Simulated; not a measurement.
**CuTe (model structure): what the settings do to the optical spectrum**

How far do the settings move the optical read-outs of CuTe (model structure)? The structure is a model built here, which may or may not match a known phase.

Main program and level: unnamed code; DFT, PBE, plane-wave PAW, default files, scalar-relativistic, independent-particle optical response without local fields.

Report form: the programs' logs are mostly left out.

## Step 1: The structure

The cell holds 4 atoms: 2 Te and 2 Cu. Cell: a = 4.017 Å, b = 4.017 Å, c = 30.213 Å, α = 90.0°, β = 90.0°, γ = 90.0°. All Se replaced by Te in a single layer of CuSe. Vacuum lies along c. The height across the vacuum is the one that the program set for its solve, not the one typed.

Structure file:

```cif
data_structure
_symmetry_space_group_name_H-M 'P 1'
_symmetry_Int_Tables_number 1
_cell_length_a 4.0172
_cell_length_b 4.0172
_cell_length_c 30.2131
_cell_angle_alpha 90.000
_cell_angle_beta 90.000
_cell_angle_gamma 90.000
_cell_volume 487.58
loop_
_atom_site_label
_atom_site_type_symbol
_atom_site_fract_x
_atom_site_fract_y
_atom_site_fract_z
_atom_site_occupancy
Te1 Te 0.00000 0.00000 0.36771 1
Te2 Te 0.50000 0.50000 0.26158 1
Cu3 Cu 0.50000 0.00000 0.31465 1
Cu4 Cu 0.00000 0.50000 0.31465 1
```

## Step 2: Relaxation

Spectra hang on bond lengths, so the cell is first brought to its minimum.

This step: DFT, PBE, plane-wave PAW, default files, scalar-relativistic, relaxation.

input.yaml

```yaml
crystal:
  lattice:
    - [4.01723152, 0.0, 0.0]
    - [0.0, 4.01723152, 0.0]
    - [0.0, 0.0, 19.01288089]
  atoms:
    - { symbol: Te, position: [0.0, 0.0, 0.58432615] }
    - { symbol: Te, position: [0.5, 0.5, 0.41567385] }
    - { symbol: Cu, position: [0.5, 0.0, 0.5] }
    - { symbol: Cu, position: [0.0, 0.5, 0.5] }
  periodic: [true, true, false]
kpoints:
  mp_grid: { grid: [7, 7, 1] }
scf:
  occupations: { method: fermi_dirac, width: 0.05 }
hamiltonian:
  xc: pbe
  pseudopotentials: { kind: paw }
output:
  forces: true
  stress: true
relax:
  f_tol: 0.02
  max_steps: 50
  cell: {}
```

The run is started by

```
$ dft run input.yaml --threads 4 --pin off --max-ram 8192MiB --backend cpu --events-out ev --progress --plain --runs-dir out
```

Wall time 20 s (4 threads of Intel Xeon 6975P-C (Granite Rapids), shared host); peak memory 0.96 GiB; 74 s of CPU time.

With the open boundary the program solves in a cell lengthened to 30.2 Å along the normal; volumes below are of that cell.

The steps of the relaxation:

| step | energy less that of the first step (eV) | largest force component (eV/Å) | volume (Å³) |
| --- | --- | --- | --- |
| 1 | 0.0000 | 0.8368 | 487.58 |
| 2 | -0.1581 | 0.1299 | 468.27 |
| 3 | -0.2148 | 0.2399 | 440.63 |
| 4 | -0.2259 | 0.0287 | 430.80 |
| 5 | -0.2260 | 0.0017 | 431.79 |
| 6* | -0.2223 | 0.0017 | 431.79 |

Relaxation steps marked * repeat the geometry before them on a plane-wave basis chosen anew for their cell, so energy and pressure can jump there.

The run keeps the 16 symmetry operations that it works with, so distortions that break them were not tested.

| cell as run | before | after | change |
| --- | --- | --- | --- |
| a (Å) | 4.017 | 3.780 | -5.9 % |
| b (Å) | 4.017 | 3.780 | -5.9 % |

The atoms that moved most (Å, along periodic axes as changes of fractional coordinates times the final cell, across vacuum about the mean position):

| atom | dx | dy | dz | length |
| --- | --- | --- | --- | --- |
| Te1 | 0.000 | 0.000 | 0.207 | 0.207 |
| Te2 | 0.000 | 0.000 | -0.207 | 0.207 |

Final coordinates:

```xyz
4
Lattice="3.7804 0.0000 0.0000 0.0000 3.7804 0.0000 0.0000 0.0000 30.2131" Properties=species:S:1:pos:R:3
Te    0.0000    0.0000   11.3167
Te    1.8902    1.8902    7.6961
Cu    1.8902    0.0000    9.5064
Cu    0.0000    1.8902    9.5064
```

The relaxation ends with a largest force component of 0.0017 eV/Å.

## Step 3: Spectrum

The spectrum is a sum over vertical transitions between filled and empty bands at the fixed density, so many empty bands are needed.

This step: DFT, PBE, plane-wave PAW, default files, scalar-relativistic, independent-particle optical response without local fields.

input.yaml

```yaml
crystal:
  lattice:
    - [3.7804269231, 0.0, 0.0]
    - [0.0, 3.7804269231, 0.0]
    - [0.0, 0.0, 18.62]
  atoms:
    - { symbol: Te, position: [0.0, 0.0, 0.5972238827] }
    - { symbol: Te, position: [0.5, 0.5, 0.4027761173] }
    - { symbol: Cu, position: [0.5, 0.0, 0.5] }
    - { symbol: Cu, position: [0.0, 0.5, 0.5] }
kpoints:
  mp_grid: { grid: [9, 9, 1] }
scf:
  occupations: { method: fermi_dirac, width: 0.05 }
hamiltonian:
  xc: pbe
  pseudopotentials: { kind: paw }
output:
  optics:
    e_range: [0, 20]
    de: 0.05
    sigma: 0.1
    drude_damping: 0.05
    nscf_kmesh: { grid: [16, 16, 1] }
    bands: { spectra_wanted_up_to: 20 }
```

Run time: 66 s. Hardware: 4 threads; peak memory 1.8 GiB.

Numbers from this step:

- strongest absorbance peak: 4.933 eV
- peak absorbance: 17.78 %
- bands summed: 130
- spectra valid up to: 27.99 eV
- program's estimate of the k-sum error in Im epsilon: 0.73 %
- electrons in the f-sum: 31.93

The absorbance of the free sheet, E ∥ x or y has structure finer than the step of the table below, so its rows give means over 0.5 eV, whole bins alone (the curve runs from 0.3 to 20 eV). Peaks (eV: height): 4.50: 15.0, 4.95: 17.7, 7.20: 13.4.

Table of absorbance of the free sheet, E ∥ x or y by photon energy; means over each step:

| photon energy (eV) | absorbance of the free sheet, E ∥ x or y (%) |
| --- | --- |
| 1.0 | 3.16 |
| 1.5 | 2.21 |
| 2.0 | 1.39 |
| 2.5 | 1.72 |
| 3.0 | 2.44 |
| 3.5 | 3.20 |
| 4.0 | 8.39 |
| 4.5 | 12.4 |
| 5.0 | 16.6 |
| 5.5 | 15.3 |
| 6.0 | 11.0 |
| 6.5 | 8.64 |
| 7.0 | 12.6 |
| 7.5 | 12.2 |
| 8.0 | 8.79 |
| 8.5 | 7.78 |
| 9.0 | 7.19 |
| 9.5 | 6.96 |
| 10.0 | 6.27 |
| 10.5 | 5.86 |
| 11.0 | 5.83 |
| 11.5 | 5.51 |
| 12.0 | 5.00 |
| 12.5 | 4.88 |
| 13.0 | 4.36 |
| 13.5 | 3.76 |
| 14.0 | 3.66 |
| 14.5 | 3.52 |
| 15.0 | 3.06 |
| 15.5 | 2.97 |
| 16.0 | 2.69 |
| 16.5 | 2.80 |
| 17.0 | 2.67 |
| 17.5 | 2.53 |
| 18.0 | 2.51 |
| 18.5 | 2.47 |
| 19.0 | 2.54 |
| 19.5 | 2.47 |

## Step 4: Spin-orbit coupling

Spin-orbit coupling splits p, d and f bands, most on heavy atoms, and doubles the states to solve for.

This step: DFT, PBE, plane-wave PAW, default files, with spin-orbit coupling, independent-particle optical response without local fields.

input.yaml: that of step 3 with these lines changed.

```diff
@@ -16,3 +16,6 @@
   xc: pbe
-  pseudopotentials: { kind: paw }
+  pseudopotentials: { kind: paw_fr }
+magnetization:
+  noncollinear: true
+  spin_orbit: true
 output:
```

Elapsed: 16 min, on 4 threads; peak memory 6.1 GiB; 48 min of CPU time.

Numbers from this step:

| Item | Value |
| --- | --- |
| strongest absorbance peak | 4.913 eV |
| peak absorbance | 19.21 % |
| bands summed | 261 |
| spectra valid up to | 28.22 eV |
| program's estimate of the k-sum error in Im epsilon | 0.09 % |
| electrons in the f-sum | 31.99 |

The absorbance of the free sheet has structure finer than the step of the table below, so its rows give means over 0.5 eV, whole bins alone (the curve runs from 0.3 to 20 eV). Peaks (eV: height): base run 4.50: 15.0, 4.95: 17.7, 7.20: 13.4; spin-orbit coupling 0.50: 6.93, 4.50: 14.6, 4.90: 19.2, 7.20: 13.3.

The runs together. The absorbance of the free sheet by photon energy; means over each step:

| photon energy (eV) | base run (%) | spin-orbit coupling (%) |
| --- | --- | --- |
| 1.0 | 3.16 | 3.34 |
| 1.5 | 2.21 | 2.52 |
| 2.0 | 1.39 | 1.52 |
| 2.5 | 1.72 | 1.74 |
| 3.0 | 2.44 | 2.35 |
| 3.5 | 3.20 | 3.12 |
| 4.0 | 8.39 | 8.47 |
| 4.5 | 12.4 | 12.5 |
| 5.0 | 16.6 | 16.6 |
| 5.5 | 15.3 | 15.0 |
| 6.0 | 11.0 | 10.7 |
| 6.5 | 8.64 | 9.13 |
| 7.0 | 12.6 | 12.0 |
| 7.5 | 12.2 | 12.3 |
| 8.0 | 8.79 | 8.95 |
| 8.5 | 7.78 | 7.89 |
| 9.0 | 7.19 | 7.27 |
| 9.5 | 6.96 | 6.93 |
| 10.0 | 6.27 | 6.36 |
| 10.5 | 5.86 | 5.94 |
| 11.0 | 5.83 | 5.87 |
| 11.5 | 5.51 | 5.61 |
| 12.0 | 5.00 | 5.05 |
| 12.5 | 4.88 | 4.88 |
| 13.0 | 4.36 | 4.37 |
| 13.5 | 3.76 | 3.84 |
| 14.0 | 3.66 | 3.72 |
| 14.5 | 3.52 | 3.52 |
| 15.0 | 3.06 | 3.09 |
| 15.5 | 2.97 | 3.01 |
| 16.0 | 2.69 | 2.73 |
| 16.5 | 2.80 | 2.83 |
| 17.0 | 2.67 | 2.69 |
| 17.5 | 2.53 | 2.55 |
| 18.0 | 2.51 | 2.55 |
| 18.5 | 2.47 | 2.49 |
| 19.0 | 2.54 | 2.57 |
| 19.5 | 2.47 | 2.49 |

The strongest peak goes from 4.93 to 4.91 eV, at 15 times the base run's time.

## Step 5: Another setting tried

In this try the input is made faulty on purpose, to show what that does.

This step: DFT, PBE, plane-wave PAW, default files, scalar-relativistic, independent-particle optical response without local fields.

input.yaml: that of step 4 with these lines changed.

```diff
@@ -13,9 +13,7 @@
 scf:
-  occupations: { method: fermi_dirac, width: 0.05 }
+  occupations: { method: fixed }
+  max_iter: 75
 hamiltonian:
   xc: pbe
-  pseudopotentials: { kind: paw_fr }
-magnetization:
-  noncollinear: true
-  spin_orbit: true
+  pseudopotentials: { kind: paw }
 output:
```

Run time: 18 s. Hardware: 4 threads; peak memory 1.3 GiB.

The run stopped after its SCF cycle had converged; no result of it is taken.

The program's message: “Error: optics analysis refused: output.optics: at fractional k = (0.125000, -0.500000, 0.000000) (k-point 23, solve channel 0) the direct gap between bands 34 and 35 (all counted from 0) is 2.220e-15 …”

The fault put into the input: fixed occupations whatever the gap (scf.occupations = {"method": "fixed"}).

The base run's input doesn't have this fault.

## Step 6: Sum at the mesh points, 16×16×1

How good is the plain sum over mesh points?

input.yaml: that of step 5 with these lines changed.

```diff
@@ -13,4 +13,3 @@
 scf:
-  occupations: { method: fixed }
-  max_iter: 75
+  occupations: { method: fermi_dirac, width: 0.05 }
 hamiltonian:
@@ -25,2 +24,3 @@
     nscf_kmesh: { grid: [16, 16, 1] }
+    kdotp_interpolation: "off"
     bands: { spectra_wanted_up_to: 20 }
```

Run time: 28 s. Hardware: 4 threads; peak memory 1.8 GiB; 1.7 min of CPU time.

Read-outs, printed or worked out from the files:

* bands summed: 130
* spectra valid up to: 28.23 eV
* electrons in the f-sum: 32.18

The sum runs over mesh points 0.10 Å⁻¹ apart with no interpolation, so peaks are partly noise of the mesh, and the Drude plasma energy, a sum over the Fermi surface, isn't converged.

The absorbance of the free sheet has structure finer than the step of the table below, so its rows give means over 1 eV, whole bins alone (the curve runs from 0.3 to 20 eV). Peaks (eV: height): base run 4.5: 15.0, 5.0: 17.7, 7.2: 13.4; sum at the mesh points, 16×16×1 0.4: 8.25, 4.0: 9.98, 4.5: 15.1, 5.1: 18.1, 5.5: 20.6, 7.2: 15.9, 8.8: 10.4.

The runs together. Absorbance of the free sheet against photon energy; means over each step:

| photon energy (eV) | base run (%) | sum at the mesh points, 16×16×1 (%) |
| --- | --- | --- |
| 1 | 3.32 | 3.52 |
| 2 | 1.47 | 1.55 |
| 3 | 2.39 | 2.40 |
| 4 | 8.06 | 8.10 |
| 5 | 15.6 | 15.3 |
| 6 | 11.3 | 11.2 |
| 7 | 11.6 | 11.8 |
| 8 | 9.34 | 8.91 |
| 9 | 7.19 | 7.55 |
| 10 | 6.56 | 6.52 |
| 11 | 5.66 | 5.61 |
| 12 | 5.07 | 5.13 |
| 13 | 4.34 | 4.29 |
| 14 | 3.65 | 3.61 |
| 15 | 3.15 | 3.15 |
| 16 | 2.76 | 2.82 |
| 17 | 2.68 | 2.64 |
| 18 | 2.52 | 2.54 |
| 19 | 2.52 | 2.47 |

## Step 7: Settings drawn wide

The geometry of step 3 again, with the mixing, the solver and the dispersion term changed.

A run with unusual but legal settings.

input.yaml: that of step 6 with these lines changed.

```diff
@@ -14,2 +14,4 @@
   occupations: { method: fermi_dirac, width: 0.05 }
+  mixing: { preconditioner: none }
+  eigensolver: { kind: davidson }
 hamiltonian:
@@ -17,2 +19,3 @@
   pseudopotentials: { kind: paw }
+  dispersion: d4
 output:
@@ -24,3 +27,2 @@
     nscf_kmesh: { grid: [16, 16, 1] }
-    kdotp_interpolation: "off"
     bands: { spectra_wanted_up_to: 20 }
```

It took 50 s on 4 threads; peak memory 1.8 GiB.

Numbers from this step:

- strongest absorbance peak: 4.933 eV
- peak absorbance: 17.78 %
- spectra valid up to: 27.99 eV
- program's estimate of the k-sum error in Im epsilon: 0.73 %
- electrons in the f-sum: 31.93

The absorbance of the free sheet has structure finer than the step of the table below, so its rows give means over 1 eV, whole bins alone (the curve runs from 0.3 to 20 eV). Peaks (eV: height): base run 4.5: 15.0, 5.0: 17.7, 7.2: 13.4; settings drawn wide 4.5: 15.0, 5.0: 17.7, 7.2: 13.4.

The runs together. The absorbance of the free sheet by photon energy; means over each step:

| photon energy (eV) | base run (%) | settings drawn wide (%) |
| --- | --- | --- |
| 1 | 3.32 | 3.32 |
| 2 | 1.47 | 1.47 |
| 3 | 2.39 | 2.39 |
| 4 | 8.06 | 8.06 |
| 5 | 15.6 | 15.6 |
| 6 | 11.3 | 11.3 |
| 7 | 11.6 | 11.6 |
| 8 | 9.34 | 9.34 |
| 9 | 7.19 | 7.19 |
| 10 | 6.56 | 6.56 |
| 11 | 5.66 | 5.66 |
| 12 | 5.07 | 5.07 |
| 13 | 4.34 | 4.34 |
| 14 | 3.65 | 3.65 |
| 15 | 3.15 | 3.15 |
| 16 | 2.76 | 2.76 |
| 17 | 2.68 | 2.68 |
| 18 | 2.52 | 2.52 |
| 19 | 2.52 | 2.52 |

The strongest peak stays at 4.93 eV, in 76 % of the base run's time.

## Step 8: Coarser mesh, 8×8×1

The spectrum is a sum over the zone, so the mesh is the first thing to converge.

input.yaml, the sections that differ from step 7:

```yaml
scf:
  occupations: { method: fermi_dirac, width: 0.05 }
hamiltonian:
  xc: pbe
  pseudopotentials: { kind: paw }
output:
  optics:
    e_range: [0, 20]
    de: 0.05
    sigma: 0.1
    drude_damping: 0.05
    nscf_kmesh: { grid: [8, 8, 1] }
    bands: { spectra_wanted_up_to: 20 }
# crystal, kpoints: as in step 7
```

Run time: 26 s. Hardware: 4 threads; peak memory 1.5 GiB; 99 s of CPU time.

Numbers from this step:

* strongest absorbance peak: 4.932 eV
* peak absorbance: 17.79 %
* spectra valid up to: 28.04 eV
* program's estimate of the k-sum error in Im epsilon: 0.08 %
* electrons in the f-sum: 31.98

The absorbance of the free sheet has structure finer than the step of the table below, so its rows give means over 0.5 eV, whole bins alone (the curve runs from 0.3 to 20 eV). Peaks (eV: height): base run 4.50: 15.0, 4.95: 17.7, 7.20: 13.4; coarser mesh, 8×8×1 4.50: 15.0, 4.95: 17.8, 7.20: 13.4.

The runs together. The absorbance of the free sheet by photon energy; means over each step:

| photon energy (eV) | base run (%) | coarser mesh, 8×8×1 (%) |
| --- | --- | --- |
| 1.0 | 3.16 | 3.17 |
| 1.5 | 2.21 | 2.21 |
| 2.0 | 1.39 | 1.39 |
| 2.5 | 1.72 | 1.72 |
| 3.0 | 2.44 | 2.44 |
| 3.5 | 3.20 | 3.20 |
| 4.0 | 8.39 | 8.40 |
| 4.5 | 12.4 | 12.4 |
| 5.0 | 16.6 | 16.6 |
| 5.5 | 15.3 | 15.3 |
| 6.0 | 11.0 | 11.0 |
| 6.5 | 8.64 | 8.64 |
| 7.0 | 12.6 | 12.6 |
| 7.5 | 12.2 | 12.2 |
| 8.0 | 8.79 | 8.79 |
| 8.5 | 7.78 | 7.78 |
| 9.0 | 7.19 | 7.20 |
| 9.5 | 6.96 | 6.96 |
| 10.0 | 6.27 | 6.27 |
| 10.5 | 5.86 | 5.86 |
| 11.0 | 5.83 | 5.83 |
| 11.5 | 5.51 | 5.51 |
| 12.0 | 5.00 | 5.01 |
| 12.5 | 4.88 | 4.88 |
| 13.0 | 4.36 | 4.36 |
| 13.5 | 3.76 | 3.76 |
| 14.0 | 3.66 | 3.66 |
| 14.5 | 3.52 | 3.51 |
| 15.0 | 3.06 | 3.06 |
| 15.5 | 2.97 | 2.97 |
| 16.0 | 2.69 | 2.68 |
| 16.5 | 2.80 | 2.80 |
| 17.0 | 2.67 | 2.67 |
| 17.5 | 2.53 | 2.53 |
| 18.0 | 2.51 | 2.51 |
| 18.5 | 2.47 | 2.47 |
| 19.0 | 2.54 | 2.55 |
| 19.5 | 2.47 | 2.48 |

The strongest peak stays at 4.93 eV, in 40 % of the base run's time.

## Step 9: Results

- strongest absorbance peak: 4.93 eV
- peak absorbance: 17.8 %

In the base run the highest peak of the absorbance, the carriers’ rise at the lowest energies apart, is 17.8 % of normally incident light, at 4.93 eV (E ∥ x, up to 20 eV). The carriers' damping of 0.05 eV is typed, not computed; it shapes the response at the lowest energies. Spin-orbit coupling is left out of the base run although heavy atoms are present. In the base run the cell is 18.6 Å high, and the in-plane polarisability is (ε − 1) times that height over 4π; a run in another cell uses its own height. The Fermi-Dirac width of 0.05 eV acts as an electron temperature of 580 K in the carriers' term.

[Logs are printed without paths, hosts, clocks, repeated set-up lines and the standing remarks that a program may print on its own settings, such as how far it seeks lower states.]

[Hosts, paths, dates, database ids (printed as entryN), source tags and the programs' standing remarks are cut or masked in the printed files.]
